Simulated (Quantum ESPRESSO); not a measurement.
# Monolayer MgCl2, strain +4 %: surface electronic structure

Aim: the bands that angle-resolved photoemission would see on monolayer MgCl2, strain +4 %, and the vacuum level.

Main program and level: Quantum ESPRESSO 7.5; DFT, PBEsol, plane waves, ultrasoft GBRV pseudopotentials, scalar-relativistic.

## Step 1: The structure

The cell holds 3 atoms: 2 Cl and 1 Mg. Its edges and angles: a = 4.091 Å, b = 4.091 Å, c = 17.662 Å, α = 90.0°, β = 90.0°, γ = 90.0°. It derives from MgCl2. How the cell was made: sheets cut from a layered crystal; 1 sheet; biaxial strain (%): 4. Regions: L1, 1 atom (1 Cl); L2, 1 atom (1 Mg); L3, 1 atom (1 Cl). Vacuum lies along c.

Structure file:

```cif
data_structure
_symmetry_space_group_name_H-M 'P 1'
_symmetry_Int_Tables_number 1
_cell_length_a 4.0908
_cell_length_b 4.0908
_cell_length_c 17.6619
_cell_angle_alpha 90.000
_cell_angle_beta 90.000
_cell_angle_gamma 90.000
_cell_volume 295.57
loop_
_atom_site_label
_atom_site_type_symbol
_atom_site_fract_x
_atom_site_fract_y
_atom_site_fract_z
_atom_site_occupancy
Cl1 Cl 0.00000 0.50000 0.57536 1
Mg2 Mg 0.50000 0.50000 0.50000 1
Cl3 Cl 0.50000 0.00000 0.42464 1
```

## Step 2: Relaxing the atoms

The cut or typed positions aren't at rest, and spectra shift with geometry, so the relaxation comes first. A dispersion term is on.

File relax.in:

```
&control
  calculation = 'relax'
  prefix = 'pes'
  outdir = './tmp'
  pseudo_dir = './pp'
  tprnfor = .true.
  nstep = 45
  forc_conv_thr = 0.00117
/
&system
  ibrav = 0
  nat = 3
  ntyp = 2
  ecutwfc = 40.0
  ecutrho = 200.0
  occupations = 'smearing'
  nbnd = 20
  smearing = 'fd'
  degauss = 0.00147
  vdw_corr = 'dft-d3'
  dftd3_version = 4
/
&electrons
  conv_thr = 1.8e-08
  mixing_beta = 0.3
  electron_maxstep = 120
  mixing_mode = 'local-TF'
/
&ions
/
ATOMIC_SPECIES
Cl 35.4500 cl_pbesol_v1.4.uspp.F.UPF
Mg 24.3050 mg_pbesol_v1.4.uspp.F.UPF
CELL_PARAMETERS angstrom
 4.090822320 0.000000000 0.000000000
 0.000000000 4.090822320 0.000000000
 0.000000000 0.000000000 17.661942905
ATOMIC_POSITIONS crystal
Cl 0.000000000 0.500000000 0.575358156
Mg 0.500000000 0.500000000 0.500000000
Cl 0.500000000 0.000000000 0.424641844
K_POINTS automatic
6 6 1 0 0 0
```

Command:

```
$ OMP_NUM_THREADS=1 mpirun -n 4 pw.x -nk 4 -in relax.in > relax.out
```

The program printed:

```text
Program PWSCF v.7.5 starts

     This program is part of the open-source Quantum ESPRESSO suite
     for quantum simulation of materials; please cite
         "P. Giannozzi et al., J. Phys.:Condens. Matter 21 395502 (2009);
         "P. Giannozzi et al., J. Phys.:Condens. Matter 29 465901 (2017);
         "P. Giannozzi et al., J. Chem. Phys. 152 154105 (2020);
          URL
     in publications or presentations arising from this work. More details at

     Parallel version (MPI & OpenMP), running on       4 processor cores
     Number of MPI processes:                 4
     Threads/MPI process:                     1

     MPI processes distributed on     1 nodes
     283944 MiB available memory on the printing compute node when the environment starts

     Current dimensions of program PWSCF are:
     Max number of different atomic species (ntypx) = 10
     Max number of k-points (npk) =  40000
     Max angular momentum in pseudopotentials (lmaxx) =  4
     Message from routine setup:
     using ibrav=0 with symmetry is DISCOURAGED, use correct ibrav instead

     K-points division:     npool     =       4
     Subspace diagonalization in iterative solution of the eigenvalue problem:
     a serial algorithm will be used

     G-vector sticks info
     --------------------
     sticks:   dense  smooth     PW     G-vecs:    dense   smooth      PW
     Sum         949     761    225                95347    68127   11097

     Using Slab Decomposition

     bravais-lattice index     =            0
     lattice parameter (alat)  =       7.7305  a.u.
     unit-cell volume          =    1994.6023 (a.u.)^3
     number of atoms/cell      =            3
     number of atomic types    =            2
     number of electrons       =        24.00
     number of Kohn-Sham states=           20
     kinetic-energy cutoff     =      40.0000  Ry
     charge density cutoff     =     200.0000  Ry
     scf convergence threshold =      1.8E-08
     mixing beta               =       0.3000
     number of iterations used =            8  local-TF  mixing
     energy convergence thresh.=      1.0E-04
     force convergence thresh. =      1.2E-03
     Exchange-correlation= SLA  PW   PSX  PSC
                           (   1   4  10   8   0   0   0)
     nstep                     =           45

     celldm(1)=   7.730534  celldm(2)=   0.000000  celldm(3)=   0.000000
     celldm(4)=   0.000000  celldm(5)=   0.000000  celldm(6)=   0.000000

     crystal axes: (cart. coord. in units of alat)
               a(1) = (   1.000000   0.000000   0.000000 )
               a(2) = (   0.000000   1.000000   0.000000 )
               a(3) = (   0.000000   0.000000   4.317455 )

     reciprocal axes: (cart. coord. in units 2 pi/alat)
               b(1) = (  1.000000  0.000000  0.000000 )
               b(2) = (  0.000000  1.000000  0.000000 )
               b(3) = (  0.000000  0.000000  0.231618 )

     PseudoPot. # 1 for Cl read from file:
     ./pp/cl_pbesol_v1.4.uspp.F.UPF
     Pseudo is Ultrasoft + core correction, Zval =  7.0
     Generated by new atomic code, or converted to UPF format
     Using radial grid of  909 points,  6 beta functions with:
                l(1) =   0
                l(2) =   0
                l(3) =   1
                l(4) =   1
                l(5) =   2
                l(6) =   2
     Q(r) pseudized with  8 coefficients,  rinner =    1.300   1.300   1.300
                                                       1.300   1.300

     PseudoPot. # 2 for Mg read from file:
     ./pp/mg_pbesol_v1.4.uspp.F.UPF
     Pseudo is Ultrasoft, Zval = 10.0
     Generated by new atomic code, or converted to UPF format
     Using radial grid of  821 points,  7 beta functions with:
                l(1) =   0
                l(2) =   0
                l(3) =   0
                l(4) =   1
                l(5) =   1
                l(6) =   2
                l(7) =   2
     Q(r) pseudized with  8 coefficients,  rinner =    1.200   1.200   1.200
                                                       1.200   1.200

     atomic species   valence    mass     pseudopotential
     Cl                7.00    35.45000     Cl( 1.00)
     Mg               10.00    24.30500     Mg( 1.00)

      8 Sym. Ops. (no inversion) found

   Cartesian axes

     site n.     atom                  positions (alat units)
         1        Cl     tau(   1) = (   0.0000000   0.5000000   2.4840832  )
         2        Mg     tau(   2) = (   0.5000000   0.5000000   2.1587277  )
         3        Cl     tau(   3) = (   0.5000000   0.0000000   1.8333722  )

     --------------------------------------------
     DFT-D3 Dispersion Correction (3-body terms):
     --------------------------------------------
       Reference C6 values for interpolation:

         atom   Coordination number   C6
         Mg         0.000          1366.75
         Mg         0.963           902.54
         Mg         1.950           351.12
         Cl         0.000           184.69
         Cl         0.997           180.80

       Values used:

         atom   Coordination number  R0_AB[au]  C6      C8
         Cl         1.993            2.933    180.80   7543.50
         Mg         4.117            3.292    351.12  31436.69
         Cl         1.993            2.933    180.80   7543.50

         Molecular C6 ( Ry / a.u.^6 ) =      2019.56

     number of k points=    10  Fermi-Dirac smearing, width (Ry)=  0.0015
                       cart. coord. in units 2pi/alat
        k(    1) = (   0.0000000   0.0000000   0.0000000), wk =   0.0555556
        k(    2) = (   0.0000000   0.1666667   0.0000000), wk =   0.2222222
        k(    3) = (   0.0000000   0.3333333   0.0000000), wk =   0.2222222
        k(    4) = (   0.0000000  -0.5000000   0.0000000), wk =   0.1111111
        k(    5) = (   0.1666667   0.1666667   0.0000000), wk =   0.2222222
        k(    6) = (   0.1666667   0.3333333   0.0000000), wk =   0.4444444
        k(    7) = (   0.1666667  -0.5000000   0.0000000), wk =   0.2222222
        k(    8) = (   0.3333333   0.3333333   0.0000000), wk =   0.2222222
        k(    9) = (   0.3333333  -0.5000000   0.0000000), wk =   0.2222222
        k(   10) = (  -0.5000000  -0.5000000   0.0000000), wk =   0.0555556

     Dense  grid:    95347 G-vectors     FFT dimensions: (  36,  36, 160)

     Smooth grid:    68127 G-vectors     FFT dimensions: (  32,  32, 135)

     Estimated max dynamical RAM per process >     153.92 MB

     Estimated total dynamical RAM >     545.84 MB

     Initial potential from superposition of free atoms

[...]
ethr =  4.31E-12,  avg # of iterations =  2.0

     negative rho (up, down):  3.071E-02 0.000E+00

     total cpu time spent up to now is      100.6 secs

     End of self-consistent calculation

[...]
k = 0.0000-0.5000 0.0000 (  8536 PWs)   bands (ev):

[...]
k = 0.1667 0.3333 0.0000 (  8547 PWs)   bands (ev):

[...]
k = 0.1667-0.5000 0.0000 (  8544 PWs)   bands (ev):

[...]
k = 0.3333 0.3333 0.0000 (  8487 PWs)   bands (ev):

[...]
k = 0.3333-0.5000 0.0000 (  8516 PWs)   bands (ev):

[...]
k =-0.5000-0.5000 0.0000 (  8480 PWs)   bands (ev):

[...]
the Fermi energy is    -4.4004 ev

!    total energy              =    -191.92154496 Ry
     estimated scf accuracy    <          6.6E-11 Ry
     smearing contrib. (-TS)   =       0.00000000 Ry
     internal energy E=F+TS    =    -191.92154496 Ry

     The total energy is F=E-TS. E is the sum of the following terms:
     one-electron contribution =    -560.94015619 Ry
     hartree contribution      =     277.59775534 Ry
     xc contribution           =     -35.35880170 Ry
     ewald contribution        =     126.79809892 Ry
     DFT-D3 Dispersion         =      -0.01844133 Ry

     convergence has been achieved in  11 iterations

     negative rho (up, down):  3.071E-02 0.000E+00

     Forces acting on atoms (cartesian axes, Ry/au):

     atom    1 type  1   force =     0.00000000    0.00000000    0.00002016
     atom    2 type  2   force =     0.00000000    0.00000000    0.00000000
     atom    3 type  1   force =     0.00000000    0.00000000   -0.00002016

     Total force =     0.000029     Total SCF correction =     0.000011
     SCF correction compared to forces is large: reduce conv_thr to get better values
     Energy error            =      1.1E-04 Ry
     Gradient error          =      2.0E-05 Ry/Bohr

     number of scf cycles    =   7
     number of bfgs steps    =   6

     energy             old  =    -191.9214317390 Ry
     energy             new  =    -191.9215449597 Ry

     CASE: energy            _new < energy            _old

     new trust radius        =       0.0002350067 bohr
     new conv_thr            =       0.0000000002 Ry

ATOMIC_POSITIONS (crystal)
Cl               0.0000000000        0.5000000000        0.5686683460
Mg               0.5000000000        0.5000000000        0.5000000000
Cl               0.5000000000        0.0000000000        0.4313316540

     XML data file
     NEW-OLD atomic charge density approx. for the potential

     negative rho (up, down):  3.071E-02 0.000E+00

     total cpu time spent up to now is      101.2 secs

     per-process dynamical memory:    77.8 Mb

     Self-consistent Calculation

     iteration #  1     ecut=    40.00 Ry     beta= 0.30
     Davidson diagonalization with overlap
     ethr =  1.00E-06,  avg # of iterations =  2.0

     Threshold (ethr) on eigenvalues was too large:
     Diagonalizing with lowered threshold

     Davidson diagonalization with overlap
     ethr =  4.57E-11,  avg # of iterations =  5.1

     negative rho (up, down):  3.071E-02 0.000E+00

     total cpu time spent up to now is      103.4 secs

     total energy              =    -191.92154497 Ry
     estimated scf accuracy    <          3.0E-09 Ry

     iteration #  2     ecut=    40.00 Ry     beta= 0.30
     Davidson diagonalization with overlap
     ethr =  1.25E-11,  avg # of iterations =  1.1

     negative rho (up, down):  3.071E-02 0.000E+00

     total cpu time spent up to now is      104.6 secs

     total energy              =    -191.92154496 Ry
     estimated scf accuracy    <          1.8E-09 Ry

     iteration #  3     ecut=    40.00 Ry     beta= 0.30
     Davidson diagonalization with overlap
     ethr =  7.38E-12,  avg # of iterations =  2.0

     negative rho (up, down):  3.071E-02 0.000E+00

     total cpu time spent up to now is      105.6 secs

     End of self-consistent calculation

          k = 0.0000 0.0000 0.0000 (  8507 PWs)   bands (ev):

[...]
k = 0.0000 0.1667 0.0000 (  8515 PWs)   bands (ev):

[...]
k = 0.0000 0.3333 0.0000 (  8542 PWs)   bands (ev):

[...]
3.4391   3.9177   4.1930   4.5392

          k = 0.0000-0.5000 0.0000 (  8536 PWs)   bands (ev):

[...]
3.9168   3.9186   4.2496   4.3319

          k = 0.1667 0.1667 0.0000 (  8505 PWs)   bands (ev):

[...]
3.1630   3.9282   4.0777   4.5206

          k = 0.1667 0.3333 0.0000 (  8547 PWs)   bands (ev):

[...]
3.4586   3.8495   4.2163   4.5032

          k = 0.1667-0.5000 0.0000 (  8544 PWs)   bands (ev):

   -78.8661 -45.8557 -45.8137 -45.8126 -18.3105 -18.2702  -8.3686  -7.1829
    -7.1167  -6.3705  -6.1548  -5.7764   1.4908   2.4411   2.5846   3.5275
     3.9966   4.0235   4.4514   4.4983

          k = 0.3333 0.3333 0.0000 (  8487 PWs)   bands (ev):

   -78.8661 -45.8557 -45.8133 -45.8133 -18.3218 -18.2159  -8.3416  -7.3962
    -6.9339  -6.4555  -6.3752  -5.8024   1.7089   2.2231   2.7477   3.1892
     3.9587   4.3402   4.4135   4.6539

          k = 0.3333-0.5000 0.0000 (  8516 PWs)   bands (ev):

   -78.8661 -45.8556 -45.8136 -45.8133 -18.2537 -18.2400  -8.4900  -7.3529
    -6.9640  -6.4536  -6.4484  -5.8616   1.7967   1.8694   2.7016   3.9913
     4.1856   4.6417   4.8829   5.2588

          k =-0.5000-0.5000 0.0000 (  8480 PWs)   bands (ev):

   -78.8661 -45.8556 -45.8136 -45.8136 -18.2247 -18.2247  -8.6009  -7.3409
    -6.9197  -6.5194  -6.5194  -5.9363   1.5727   1.5727   2.8607   4.2953
     4.6218   5.2224   5.6812   6.0661

     the Fermi energy is    -4.4004 ev

!    total energy              =    -191.92154497 Ry
     estimated scf accuracy    <          1.3E-10 Ry
     smearing contrib. (-TS)   =       0.00000000 Ry
     internal energy E=F+TS    =    -191.92154497 Ry

     The total energy is F=E-TS. E is the sum of the following terms:
     one-electron contribution =    -560.92440421 Ry
     hartree contribution      =     277.58973393 Ry
     xc contribution           =     -35.35873069 Ry
     ewald contribution        =     126.79029702 Ry
     DFT-D3 Dispersion         =      -0.01844102 Ry

     convergence has been achieved in   3 iterations

     negative rho (up, down):  3.071E-02 0.000E+00

     Forces acting on atoms (cartesian axes, Ry/au):

     atom    1 type  1   force =     0.00000000    0.00000000    0.00000466
     atom    2 type  2   force =     0.00000000    0.00000000    0.00000000
     atom    3 type  1   force =     0.00000000    0.00000000   -0.00000466

     Total force =     0.000007     Total SCF correction =     0.000014
     SCF correction compared to forces is large: reduce conv_thr to get better values
     Energy error            =      7.5E-09 Ry
     Gradient error          =      4.7E-06 Ry/Bohr

     bfgs converged in   8 scf cycles and   7 bfgs steps
     (criteria: energy <  1.0E-04 Ry, force <  1.2E-03 Ry/Bohr)

     End of BFGS Geometry Optimization

     Final energy             =    -191.9215449672 Ry

     File ./tmp/pes.bfgs deleted, as requested
Begin final coordinates

ATOMIC_POSITIONS (crystal)
Cl               0.0000000000        0.5000000000        0.5686683460
Mg               0.5000000000        0.5000000000        0.5000000000
Cl               0.5000000000        0.0000000000        0.4313316540
End final coordinates

     XML data file, charge density, pseudopotentials, collected wavefunctions

     Called by init_run:

     Called by electrons:

     Called by c_bands:

     Called by *egterg:

     Called by h_psi:
                                        0.00s GPU  (     869 calls)

     General routines

     Parallel routines

=------------------------------------------------------------------------------=
   JOB DONE.
=------------------------------------------------------------------------------=
```

It took 1.8 min on 4 MPI ranks of Arm Neoverse V2, shared host.

Step by step:

```tsv
step	energy less that of the first step (eV)	largest force (eV/Å)
1	0.0000	0.4836
2	-0.0093	0.4448
3	-0.0185	0.4009
4	-0.0306	0.3342
5	-0.0446	0.2332
6	-0.0562	0.0802
7	-0.0577	0.0005
8	-0.0577	0.0001
```

The atoms that moved most (Å):

```tsv
atom	dx	dy	dz	length
Cl3	0.000	0.000	0.118	0.118
Cl1	0.000	0.000	-0.118	0.118
```

Final coordinates:

```
CELL_PARAMETERS angstrom
4.09082 0.00000 0.00000
0.00000 4.09082 0.00000
0.00000 0.00000 17.66194
ATOMIC_POSITIONS crystal
Cl 0.00000 0.50000 0.56867
Mg 0.50000 0.50000 0.50000
Cl 0.50000 0.00000 0.43133
```

This step gave:

```yaml
free_energy: -2611.2256 eV
fermi_energy: -4.400 eV
gap_on_the_k_mesh: 5.179 eV
```

The relaxation ends 19 meV an atom lower, with a largest force of 1.2e-4 eV/Å.

[end of part 1 of 4]

[Logs are printed without paths, hosts, clocks, repeated set-up lines and the standing remarks that a program may print on its own settings, such as how far it seeks lower states.]

[Hosts, paths, dates, database ids (printed as entryN), source tags and the programs' standing remarks are cut or masked in the printed files.]

[Maps of the electrostatic potential energy from the unnamed code leave out the sawtooth potential of an applied field or a dipole correction, so their vacuum need not be flat; work functions include it.]
